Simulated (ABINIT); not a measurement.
**MgTe (P6_3mc): how ε∞ follows the gap**

The empty bands of MgTe (P6_3mc) are shifted up rigidly by Δ, and ε∞ along x is computed for each shift. x, y and z are the Cartesian axes of the input cell.

It takes space group P6_3mc (No. 186, hexagonal). Conventional cell: a = 4.520 Å, b = 4.520 Å, c = 7.330 Å, α = 90.00°, β = 90.00°, γ = 120.00°. Te on site b has 4 Mg at 2.74 to 2.82 Å as nearest neighbours. Mg on site b is surrounded by 4 Te at 2.74 to 2.82 Å.

Method: ABINIT 10.8.3, PBE, independent particles, k-mesh 9×9×5, Lorentzian half width 0.04 eV.

Launch of the response step: `optic optic.abi`. The series took 16.1 min in all, its band step included, on 4 threads of AMD EPYC (Zen 3), on a shared host.

```
Δ (eV)  ε∞ along x
  0.00       5.934
  0.40       5.582
  0.80       5.279
  1.20       5.015
  1.60       4.784
  2.00           ?
```

With one effective transition at E₀ and fixed dipole strength, ε∞ − 1 = A/(E₀ + Δ), so 1/(ε∞ − 1) is linear in Δ.

Working, on the rows shown:

| x = Δ (eV) | y = 1/(ε∞ − 1) |
| --- | --- |
| 0 | 0.202675 |
| 0.4 | 0.218245 |
| 0.8 | 0.233699 |
| 1.2 | 0.249066 |
| 1.6 | 0.264271 |

Means: x̄ = 0.8, ȳ = 0.23359. Σ(x − x̄)(y − ȳ) = 0.0616, Σ(x − x̄)² = 1.6. Slope = 0.0616 / 1.6 = 0.0385; intercept = ȳ − slope · x̄ = 0.20279. Turned back into ε∞ along x, the line misses the rows shown by at most 0.0028.

**Question.** Predict the last column of the withheld row from the fit.

**Answer.** At x = 2 the line gives y = 0.27979, that is 4.574. The run gave 4.578, so the extrapolation is off by 0.004, 0.3 % of the range in the table.

Refitted with all rows, the slope is 0.03839 and the intercept 0.20285. These give E₀ = intercept/slope = 5.3 eV, far above the least direct gap of 2.55 eV: most of the screening comes from transitions well over the edge. Over the first step ε∞ falls by 15 % per eV. Excitons are left out and so are local fields; PBE gaps are as a rule too small. The values come from a sum over the points of one k-mesh and carry its error, which grows as the direct gap shrinks. Spin-orbit coupling is left out.

[Logs are printed without paths, hosts, clocks, repeated set-up lines and the standing remarks that a program may print on its own settings, such as how far it seeks lower states.]
